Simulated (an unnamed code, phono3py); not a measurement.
```
! title: LiH (Fm-3m): solver, mesh and scattering choices in phono3py
! method: DFT LDA, scalar-relativistic, plane waves, PAW; phono3py on the unnamed code's force constants (and 1 further level or step)
! program: phono3py 4.10.0 and the unnamed code
! settings of one run: third order supercell 4×4×4, 8×8×8 supercell, pair cutoff 2.914 Å, dipole term on, q-mesh of the transport sums 27×27×27, isotopes natural, solver RTA, delta function tetrahedron
! cost: 8 runs, 25 min in all on 8 threads of Arm Neoverse V1, shared host (the runs of this entry)
! notes: The database entry behind the starting cell differs from later determinations by our own check (the deuteride, about 0.2 % short). The last step of the mesh series (13 to 19) moves κ at 300 K by +4.4 %, while the coarsest mesh gives 77 % of the densest value. A measured thermal conductivity near room temperature is 15 W/m/K (arXiv:1611.05714); the calculated 31.3 W/m/K differs by +109 %. The relaxed cell is 12 % smaller in volume than the database cell, which stiffens most phonons and usually raises κ; no run here tested that. Four-phonon, defect and boundary scattering, which are left out, would lower the calculated value; [rest of the remark cut]
! κ at 300 K, RTA, natural isotopes, mesh 27×27×27: 29.1 W/m/K
! κ at 300 K, LBTE, mesh 19×19×19: 31.3 W/m/K
CELL_PARAMETERS angstrom
0.00000 1.95446 1.95446
1.95446 0.00000 1.95446
1.95446 1.95446 0.00000
ATOMIC_POSITIONS crystal
Li 0.00000 0.00000 0.00000
H 0.50000 0.50000 0.50000
```

[Logs are printed without paths, hosts, clocks, repeated set-up lines and the standing remarks that a program may print on its own settings, such as how far it seeks lower states.]

[Hosts, paths, dates, database ids (printed as entryN), source tags and the programs' standing remarks are cut or masked in the printed files.]

[A step with changed settings may run another functional than the one named; its input shows which.]
